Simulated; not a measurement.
## BeSe: convergence and level of theory in optics

Aim: to see which settings the spectrum of BeSe depends on, and what each costs. The cell comes from an older database entry, whose edges can differ from later determinations, mostly by under a per cent.

Program: an electronic-structure code. Level of theory: DFT, PBE, plane-wave PAW, default files, scalar-relativistic, independent-particle optical response without local fields. Results are calculated unless marked as measured.

The database entry behind the starting cell differs from later determinations by our own check (about 1.3 % short), so it need not match the best structure at ambient conditions.

### Step 1. Set-up

The structure is cubic, space group F-43m (No. 216). The conventional cell has a = 5.070 Å, b = 5.070 Å, c = 5.070 Å, α = 90.00°, β = 90.00°, γ = 90.00°. Nearest to Se lie 4 Be at 2.20 Å. Be has 4 Se at 2.20 Å nearest. Farther neighbours and most contacts between anions are not listed.

### Step 2. Spectrum

With the density converged, the vertical transitions are summed over the zone.

input.yaml reads:

```yaml
crystal:
  lattice:
    - [0.0, 2.535, 2.535]
    - [2.535, 0.0, 2.535]
    - [2.535, 2.535, 0.0]
  atoms:
    - { symbol: Se, position: [0.75, 0.75, 0.75] }
    - { symbol: Be, position: [0.0, 0.0, 0.0] }
kpoints:
  mp_grid: { grid: [8, 8, 8] }
scf:
  occupations: { method: fixed }
hamiltonian:
  xc: pbe
  pseudopotentials: { kind: paw }
output:
  optics:
    e_range: [0, 22]
    de: 0.05
    sigma: 0.15
    nscf_kmesh: { grid: [12, 12, 12] }
    bands: { spectra_wanted_up_to: 22 }
```

Command:

```bash
$ dft run input.yaml --threads 4 --pin off --max-ram 8192MiB --backend cpu --events-out ev --progress --plain --runs-dir out
```

Numbers of over 12 decimals in the logs are rounded to 6 here.

Output:

```text
[...]
Crystal: 2 atoms, lattice volume = 32.581 Å³
Basis set: ecut = 420 eV, 609 PW (Γ)
Bands: 13, of which v1, the nominal top of the filled ones, is band 9 counted from 1 (8 counted from 0)
[...]
Space group: F-43m (ITA 216), of the structure as read, at distance tolerance 3.2e-5 Å
k-points: 29 of 512 (time reversal used)
[...]
preconditioner: auto → none  [insulator: Δε(μ)=2.533 eV  Ē_g=12.417 eV  n_scr=8 (ndim 8)  ℏωp=18.4 eV  f_vac=0.008  ε∞_Penn≈3.2]
[...]
SCF 1 converged in 7 iterations: F = -5563.403486 eV  dr2 = 7.60e-12
[...]
SCF converged after 7 iterations
Free energy (F): -5563.403486 eV
[...]
Fermi energy:    7.557423 eV
[...]
(head of the table of spectra)
# eps_inf(xx yy zz) = 6.524389 6.524389 6.524389
# eps_inf_bands = all
# eps_inf_summed_bands(xx yy zz) = 6.501248 6.501248 6.501248
# eps_inf_completed(xx yy zz) = 6.524389 6.524389 6.524389
# k_sum = mesh_cells
# eps2_relative_error = 0.0007
# eps_inf_relative_error = 0.0037
# f_sum_n_eff(xx yy zz) = 8.561210 8.561210 8.561210 of n_electrons = 18.000000
# f_sum_n_eff_momentum_only(xx yy zz) = 8.222662 8.222662 8.222662
# n_bands = 29
# n_bands_set_by = photon_energy
# valid_up_to_ev = 34.027397
# evaluated_top_ev = 87.250000
# all_electron_strengths = true
# band_completion = completed
# lanczos_steps = 6
# wanted_up_to_ev = 22.000000
# change_inside_cells = 0.0001 (estimated)
```

Elapsed: 2.6 s, on 4 threads of AMD EPYC 9R45, shared host; peak memory 0.63 GiB; 9 s of CPU time.

Read-outs, printed or worked out from the files:

| Property | Result |
| --- | --- |
| electronic dielectric constant ε∞, mean over x, y and z (by symmetry where fewer were run) | 6.524 |
| absorption onset, first axis (α over 10⁴ cm⁻¹, or the direct gap if that lies higher) | 4.695 eV |
| main peak of Im epsilon, first axis | 6.314 eV |
| least direct gap on the mesh | 4.695 eV |
| bands summed | 29 |
| spectra valid up to | 34.03 eV |
| program's estimate of the k-sum error in Im epsilon | 0.07 % |
| electrons in the f-sum | 8.561 |

The Im ε, any direction by photon energy; read off at these points:

photon energy (eV), Im ε, any direction and a bar:
```
     4.00        0.0 
     4.50        0.0 
     5.00        3.7 ####
     5.50       12.4 #############
     6.00       19.3 #####################
     6.30       27.8 ##############################
     6.50       21.1 #######################
     7.00       13.0 ##############
     7.50       11.1 ############
     8.00        8.0 #########
     8.50        5.9 ######
     9.00        4.4 #####
     9.50        3.4 ####
    10.00        2.6 ###
    10.50        2.1 ##
    11.00        2.2 ##
    11.50        1.7 ##
    12.00        1.5 ##
    12.50        1.4 ##
    13.00        1.2 #
    13.50        1.0 #
    14.00        0.9 #
    14.50        0.8 #
    15.00        0.6 #
    15.50        0.6 #
    16.00        0.6 #
    16.50        0.5 #
    17.00        0.5 #
    17.50        0.5 
    18.00        0.4 
    18.50        0.4 
    19.00        0.4 
    19.50        0.3 
    20.00        0.3 
    20.50        0.2 
    21.00        0.2 
    21.50        0.1 
    22.00        0.1
```

The Im ε, any direction has its highest peak at 6.3 eV. 

### Step 3. Sum at the mesh points, 12×12×12

Without k·p interpolation the sum runs over the mesh points alone, as most programs do it; it is cheaper and noisier.

input.yaml: that of step 2 with these lines changed.

```diff
@@ -21,2 +21,3 @@
     nscf_kmesh: { grid: [12, 12, 12] }
+    kdotp_interpolation: "off"
     bands: { spectra_wanted_up_to: 22 }
```

Output:

```text
[...]
Crystal: 2 atoms, lattice volume = 32.581 Å³
Basis set: ecut = 420 eV, 609 PW (Γ)
Bands: 13, of which v1, the nominal top of the filled ones, is band 9 counted from 1 (8 counted from 0)
[...]
k-points: 29 of 512 (time reversal used)
[...]
SCF 1 converged in 7 iterations: F = -5563.403486 eV  dr2 = 7.60e-12
[...]
SCF converged after 7 iterations
Free energy (F): -5563.403486 eV
[...]
Fermi energy:    7.557423 eV
[...]
(head of the table of spectra)
# eps_inf(xx yy zz) = 6.525312 6.525312 6.525312
# eps_inf_bands = all
# eps_inf_summed_bands(xx yy zz) = 6.502171 6.502171 6.502171
# eps_inf_completed(xx yy zz) = 6.525312 6.525312 6.525312
# k_sum = mesh_points (output.optics.kdotp_interpolation: off)
# eps_inf_relative_error = 0.0033
# f_sum_n_eff(xx yy zz) = 8.517820 8.517820 8.517820 of n_electrons = 18.000000
# f_sum_n_eff_momentum_only(xx yy zz) = 8.223739 8.223739 8.223739
# n_bands = 29
# n_bands_set_by = photon_energy
# valid_up_to_ev = 34.357573
# evaluated_top_ev = 87.150000
# all_electron_strengths = true
# band_completion = completed
# lanczos_steps = 6
# wanted_up_to_ev = 22.000000
```

Elapsed: 1.6 s, on 4 threads; peak memory 0.41 GiB.

Numbers from this step:

| Property | Result |
| --- | --- |
| electronic dielectric constant ε∞, mean over x, y and z (by symmetry where fewer were run) | 6.525 |
| spectra valid up to | 34.36 eV |
| electrons in the f-sum | 8.518 |

The sum runs over mesh points 0.18 Å⁻¹ apart with no interpolation, so peaks are partly noise of the mesh and static values carry its error.

The Im ε has structure finer than the step of the table below, so its rows give means over 1 eV, whole bins alone (the curve runs from 0 to 22 eV). Peaks (eV: height): base run 6.3: 27.8; sum at the mesh points, 12×12×12 6.2: 26.6, 7.0: 19.2, 7.7: 10.9.

The runs together. The Im ε by photon energy; means over each step:

```csv
photon energy (eV),base run,"sum at the mesh points, 12×12×12"
4,7.9e-4,0.00232
5,4.28,4.55
6,20.2,19.4
7,13.7,14.7
8,8.30,7.16
9,4.49,5.62
10,2.62,1.91
11,2.07,2.27
12,1.52,1.48
13,1.20,1.28
14,0.876,0.816
15,0.656,0.687
16,0.569,0.569
17,0.474,0.487
18,0.413,0.384
19,0.377,0.413
20,0.274,0.248
21,0.202,0.208
```

ε∞ hardly moves (6.524 to 6.525) and the least direct gap stays at 4.69 eV, in 63 % of the base run's time.

### Step 4. Norm-conserving files

Norm-conserving potentials need a higher cutoff and treat the core region otherwise than PAW, so they check the potentials.

This step: DFT, PBE, plane waves, norm-conserving files, scalar-relativistic, independent-particle optical response without local fields.

input.yaml: that of step 3 with these lines changed.

```diff
@@ -14,3 +14,3 @@
   xc: pbe
-  pseudopotentials: { kind: paw }
+  pseudopotentials: { kind: nc }
 output:
@@ -21,3 +21,2 @@
     nscf_kmesh: { grid: [12, 12, 12] }
-    kdotp_interpolation: "off"
     bands: { spectra_wanted_up_to: 22 }
```

Output:

```text
[...]
Crystal: 2 atoms, lattice volume = 32.581 Å³
Basis set: ecut = 1800 eV, 5673 PW (Γ)
Bands: 14, of which v1, the nominal top of the filled ones, is band 10 counted from 1 (9 counted from 0)
[...]
k-points: 29 of 512 (time reversal used)
[...]
SCF 1 converged in 7 iterations: F = -3691.967675 eV  dr2 = 7.11e-10
[...]
SCF converged after 7 iterations
Free energy (F): -3691.967675 eV
[...]
Fermi energy:    8.101587 eV
[...]
(head of the table of spectra)
# eps_inf(xx yy zz) = 6.487889 6.487889 6.487889
# eps_inf_bands = all
# eps_inf_summed_bands(xx yy zz) = 6.442780 6.442780 6.442780
# eps_inf_completed(xx yy zz) = 6.487889 6.487889 6.487889
# k_sum = mesh_cells
# eps2_relative_error = 0.0008
# eps_inf_relative_error = 0.0037
# f_sum_n_eff(xx yy zz) = 10.205283 10.205283 10.205283 of n_electrons = 20.000000
# f_sum_n_eff_momentum_only(xx yy zz) = 8.621787 8.621787 8.621787
# n_bands = 31
# n_bands_set_by = photon_energy
# valid_up_to_ev = 34.601266
# evaluated_top_ev = 141.300000
# band_completion = completed
# lanczos_steps = 11
# wanted_up_to_ev = 22.000000
# change_inside_cells = 0.0001 (estimated)
```

Wall time 9.4 s (4 threads); peak memory 1.1 GiB; 36 s of CPU time.

This step gave:

* electronic dielectric constant ε∞, mean over x, y and z (by symmetry where fewer were run): 6.488
* main peak of Im epsilon, first axis: 6.318 eV
* bands summed: 31
* spectra valid up to: 34.60 eV
* program's estimate of the k-sum error in Im epsilon: 0.08 %
* electrons in the f-sum: 10.21

The Im ε has structure finer than the step of the table below, so its rows give means over 1 eV, whole bins alone (the curve runs from 0 to 22 eV). Peaks (eV: height): base run 6.3: 27.8; norm-conserving files 6.3: 27.5.

The runs together. Table of Im ε by photon energy; means over each step:

```csv
photon energy (eV),base run,norm-conserving files
4,7.9e-4,7.5e-4
5,4.28,4.21
6,20.2,20.0
7,13.7,13.6
8,8.30,8.22
9,4.49,4.43
10,2.62,2.58
11,2.07,2.02
12,1.52,1.48
13,1.20,1.16
14,0.876,0.845
15,0.656,0.631
16,0.569,0.544
17,0.474,0.452
18,0.413,0.393
19,0.377,0.358
20,0.274,0.261
21,0.202,0.192
```

ε∞ goes from 6.52 to 6.49, the least direct gap stays at 4.69 eV, the onset stays at 4.69 eV and the main peak hardly moves (6.314 to 6.318 eV), at 3.6 times the base run's time.

### Step 5. All-electron LAPW

The same functional with all electrons and no frozen core.

This step: DFT, PBE, all-electron LAPW, scalar-relativistic, independent-particle optical response without local fields.

input.yaml: that of step 4 with these lines changed.

```diff
@@ -14,3 +14,3 @@
   xc: pbe
-  pseudopotentials: { kind: nc }
+  pseudopotentials: { kind: all_electron, lapw: {} }
 output:
```

Output:

```text
[...]
Crystal: 2 atoms, lattice volume = 32.581 Å³
Basis set: ecut = 310.954584193759 eV, 411 PW (Γ), exchange–correlation at level 2
Bands: 18, of which v1, the nominal top of the filled ones, is band 14 counted from 1 (13 counted from 0)
[...]
k-points: 29 of 512 (time reversal used)
[...]
SCF 1 converged in 9 iterations: F = -66529.139242 eV  dr2 = 9.42e-13
[...]
SCF converged after 9 iterations
Free energy (F): -66529.139242 eV
[...]
Fermi energy:    8.118195 eV
[...]
(head of the table of spectra)
# eps_inf(xx yy zz) = 6.505015 6.505015 6.505015
# eps_inf_bands = summed_not_served
# eps_inf_summed_bands(xx yy zz) = 6.505015 6.505015 6.505015
# eps_inf_relative_error = 0.0033
# f_sum_n_eff(xx yy zz) = 9.416434 9.416434 9.416434 of n_electrons = 28.000000
# n_bands = 35
# n_bands_set_by = photon_energy
# valid_up_to_ev = 34.566307
# evaluated_top_ev = 248.200000
```

The job ended after 2.6 s (4 threads; peak memory 0.39 GiB).

Numbers from this step:

- electronic dielectric constant ε∞, mean over x, y and z (by symmetry where fewer were run): 6.505
- least direct gap on the mesh: 4.696 eV
- bands summed: 35
- spectra valid up to: 34.57 eV
- electrons in the f-sum: 9.416

The sum runs over mesh points 0.18 Å⁻¹ apart with no interpolation, so peaks are partly noise of the mesh and static values carry its error.

The Im ε has structure finer than the step of the table below, so its rows give means over 1 eV, whole bins alone (the curve runs from 0 to 22 eV). Peaks (eV: height): base run 6.3: 27.8; all-electron LAPW 6.2: 26.6, 7.0: 19.2, 7.7: 10.9.

The runs together. The Im ε by photon energy; means over each step:

```csv
photon energy (eV),base run,all-electron LAPW
4,7.9e-4,0.00226
5,4.28,4.55
6,20.2,19.4
7,13.7,14.7
8,8.30,7.16
9,4.49,5.62
10,2.62,1.91
11,2.07,2.27
12,1.52,1.48
13,1.20,1.28
14,0.876,0.816
15,0.656,0.688
16,0.569,0.569
17,0.474,0.487
18,0.413,0.384
19,0.377,0.413
20,0.274,0.249
21,0.202,0.209
```

ε∞ goes from 6.52 to 6.51 and the least direct gap hardly moves (4.695 to 4.696 eV), at about the same cost. This run lacks the estimate for the higher bands; the summed bands alone gave 6.50 in the other. Part of this change is the error of a sum at mesh points without interpolation, not the method.

### Step 6. Cost and result

Times are for 4 threads of AMD EPYC 9R45, shared host. The series side by side:

```csv
no.,run,"electronic dielectric constant ε∞, mean over x, y and z (by symmetry where fewer were run)",least direct gap on the mesh (eV),time,memory (GiB)
1,spectrum,6.524,4.695,2.6 s,0.63
2,"sum at the mesh points, 12×12×12 (k not converged)",6.525,4.695,1.6 s,0.41
3,norm-conserving files,6.488,4.695,9.4 s,1.1
4,all-electron LAPW (k not converged),6.505,4.696,2.6 s,0.39
```

### Step 7. Results

```
electronic dielectric constant ε∞, mean over x, y and z (by symmetry where fewer were run) (independent particles) : 6.52
absorption onset, first axis (α over 10⁴ cm⁻¹, or the direct gap if that lies higher)                              : 4.69 eV
main peak of Im epsilon, first axis                                                                                : 6.31 eV
```

In words: ε∞ changes by under 1 % in “norm-conserving files”, “all-electron LAPW” and “sum at the mesh points, 12×12×12”. Lines 0.15 eV wide carry a tail of absorption under the direct gap, past the threshold already at 4.60 eV. Excitons and phonon-assisted transitions are missing, and so are local fields; PBE gaps are as a rule too small, which pulls the onset down and ε∞ up. In the base run ε includes the program's bounded estimate of what the bands above those summed add.

[Logs are printed without paths, hosts, clocks, repeated set-up lines and the standing remarks that a program may print on its own settings, such as how far it seeks lower states.]

[Hosts, paths, dates, database ids (printed as entryN), source tags and the programs' standing remarks are cut or masked in the printed files.]
